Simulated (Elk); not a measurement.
# Mn3ZnC: parallel, opposed and spinless runs

Aim: find out whether Mn3ZnC carries moments, and which collinear order costs least.

Calculated with Elk 11.2.3 (patched build); LDA (Perdew-Wang); all-electron APW+lo, Dirac cores, scalar-relativistic bands.

Report form: the programs' logs are mostly left out.

## (1) The structure

It takes space group Pm-3m (No. 221, cubic). The conventional cell has a = 3.876 Å, b = 3.876 Å, c = 3.876 Å, α = 90.00°, β = 90.00°, γ = 90.00°. Nearest to Mn lie 2 C at 1.94 Å and 4 Zn at 2.74 Å and 8 Mn at 2.74 Å. Zn has 12 Mn at 2.74 Å nearest. Nearest to C lie 6 Mn at 1.94 Å. Farther neighbours are not listed.

Structure file:

```cif
data_structure
_symmetry_space_group_name_H-M 'P 1'
_symmetry_Int_Tables_number 1
_cell_length_a 3.8755
_cell_length_b 3.8755
_cell_length_c 3.8755
_cell_angle_alpha 90.000
_cell_angle_beta 90.000
_cell_angle_gamma 90.000
_cell_volume 58.21
loop_
_atom_site_label
_atom_site_type_symbol
_atom_site_fract_x
_atom_site_fract_y
_atom_site_fract_z
_atom_site_occupancy
Mn1 Mn 0.00000 0.50000 0.50000 1
Mn2 Mn 0.50000 0.50000 0.00000 1
Mn3 Mn 0.50000 0.00000 0.50000 1
Zn4 Zn 0.00000 0.00000 0.00000 1
C5 C 0.50000 0.50000 0.50000 1
```

The cell comes from a database of computed structures and need not be the stable phase.

## (2) Run 1 (ferro +++)

Parallel moments need no larger cell; this start tests for a ferromagnetic state only.

Moments are seeded by fields in the spheres (the last three columns under atoms), set against the wanted direction and reduced each loop.

The input, elk.in:

```
tasks
  0

xctype
  3

rgkmax
  7.0

nempty
  14

swidth
  0.003

reducebf
  0.5

epsengy
  1e-05

maxscl
  100

lmaxi
  3

spinpol
  .true.

sppath
  './'

avec
  7.32370351585 0.00000000000 0.00000000000
  0.00000000000 7.32370351585 0.00000000000
  0.00000000000 0.00000000000 7.32370351585

atoms
  3
  'Mn.in'
  3
  0.0000000000 0.5000000000 0.5000000000   0.000000 0.000000 -0.105000
  0.5000000000 0.5000000000 0.0000000000   0.000000 0.000000 -0.105000
  0.5000000000 0.0000000000 0.5000000000   0.000000 0.000000 -0.105000
  'Zn.in'
  1
  0.0000000000 0.0000000000 0.0000000000   0.000000 0.000000 0.000000
  'C.in'
  1
  0.5000000000 0.5000000000 0.5000000000   0.000000 0.000000 0.000000

ngridk
  6 6 6
```

Launch:

```console
OMP_NUM_THREADS=4 elk
```

Run time: 99 s. Hardware: 4 threads of Arm Neoverse V2, shared host; peak memory 0.29 GiB; 6.3 min of CPU time.

Spin moment in the muffin-tin sphere by atom:

| atom | spin moment in the muffin-tin sphere (μB) |
| --- | --- |
| Mn1 | 2.03 |
| Mn2 | 2.03 |
| Mn3 | 2.03 |
| Zn4 | -0.05 |
| C5 | -0.12 |

This step gave:

```yaml
density_of_states_at_the_fermi_level: 5.077 states/eV/cell
moment_between_the_spheres: 0.2960 μB
magnetization: 6.224 μB
final_state: ferromagnetic
```

After 26 cycles the largest moment stands at 2.03 μB.

## (3) Start 2: ferri ++-

Reversing part of the moments tests the sign of the couplings between them.

elk.in, as its differences from that of step 2:

```diff
@@ -44,3 +44,3 @@
   0.5000000000 0.5000000000 0.0000000000   0.000000 0.000000 -0.105000
-  0.5000000000 0.0000000000 0.5000000000   0.000000 0.000000 -0.105000
+  0.5000000000 0.0000000000 0.5000000000   0.000000 0.000000 0.105000
   'Zn.in'
```

Launch:

```console
OMP_NUM_THREADS=4 elk
```

Run time: 3.4 min. Hardware: 4 threads; peak memory 0.35 GiB; 13 min of CPU time.

Spin moment in the muffin-tin sphere by atom:

| atom | spin moment in the muffin-tin sphere (μB) |
| --- | --- |
| Mn1 | 1.46 |
| Mn2 | 1.46 |
| Mn3 | -2.11 |
| Zn4 | -0.02 |
| C5 | -0.02 |

Read from the output:

| Item | Value |
| --- | --- |
| density of states at the Fermi level | 6.025 states/eV/cell |
| moment between the spheres | 0.02077 μB |
| magnetization | 0.7938 μB |
| final state | ferrimagnetic |

It lies 51.5 meV a seeded atom over the first start, and its largest moment is 2.11 μB against 2.03 μB.

## (4) Run 3 (no spin polarisation)

This run holds no moments, which gives a state to set the others against.

The input, elk.in:

```
tasks
  0

xctype
  3

rgkmax
  7.0

nempty
  14

swidth
  0.003

epsengy
  1e-05

maxscl
  100

lmaxi
  3

sppath
  './'

avec
  7.32370351585 0.00000000000 0.00000000000
  0.00000000000 7.32370351585 0.00000000000
  0.00000000000 0.00000000000 7.32370351585

atoms
  3
  'Mn.in'
  3
  0.0000000000 0.5000000000 0.5000000000   0.000000 0.000000 0.000000
  0.5000000000 0.5000000000 0.0000000000   0.000000 0.000000 0.000000
  0.5000000000 0.0000000000 0.5000000000   0.000000 0.000000 0.000000
  'Zn.in'
  1
  0.0000000000 0.0000000000 0.0000000000   0.000000 0.000000 0.000000
  'C.in'
  1
  0.5000000000 0.5000000000 0.5000000000   0.000000 0.000000 0.000000

ngridk
  6 6 6
```

Launch:

```console
OMP_NUM_THREADS=4 elk
```

Run time: 9.9 s. Hardware: 4 threads; peak memory 0.12 GiB; 36 s of CPU time.

Read from the output:

```yaml
density_of_states_at_the_fermi_level: 9.420 states/eV/cell
final_state: non-magnetic (no spin polarisation)
```

It lies 165 meV a seeded atom over the first start.

## (5) The states side by side

These are free energies at a smearing of 0.0816 eV, so its entropy term is in the differences. They are divided by the number of seeded atoms, so that cells of unlike size compare.

Orders:

| start | final state | typed order kept | energy over the lowest (meV a seeded atom) | largest sphere moment (μB) | net moment (μB a primitive cell) | DOS at the Fermi level (states/eV a primitive cell) | mesh matched | CPU time (s) |
| --- | --- | --- | --- | --- | --- | --- | --- | --- |
| ferro +++ | ferromagnetic | yes | 0 | 2.033 | 6.224 | 5.077 | yes | 379.2 |
| ferri ++- | ferrimagnetic | yes | 51.55 | 2.113 | 0.7938 | 6.025 | yes | 805.1 |
| no spin polarisation | non-magnetic | - | 164.9 | 0 | 0 | 9.42 | yes | 35.62 |

## (6) Outcome

```json
{
  "lowest state found": "ferromagnetic (typed ferro +++)",
  "largest site moment": "2.03 μB",
  "next state": "ferrimagnetic, 51.5 meV a seeded atom higher",
  "energy gained by spin polarisation": "165 meV a seeded atom"
}
```

What this shows: The lowest state found is ferromagnetic, reached from the start ferro +++, with moments up to 2.03 μB. The next state costs 52 meV a seeded atom. This is the lowest of 3 finished starts, no proof of the ground state. A linearisation energy was not found in some loops, which can move the energies.

[Logs and program files are shortened in this print: banners, set-up blocks, solver, clock and traceback lines can be left out without a mark of their own.]

[Logs are printed without paths, hosts, clocks, repeated set-up lines and the standing remarks that a program may print on its own settings, such as how far it seeks lower states.]

[Hosts, paths, dates, database ids (printed as entryN), source tags and the programs' standing remarks are cut or masked in the printed files.]

[Where a cell is said to come from a database of computed structures, the database is the Materials Project.]
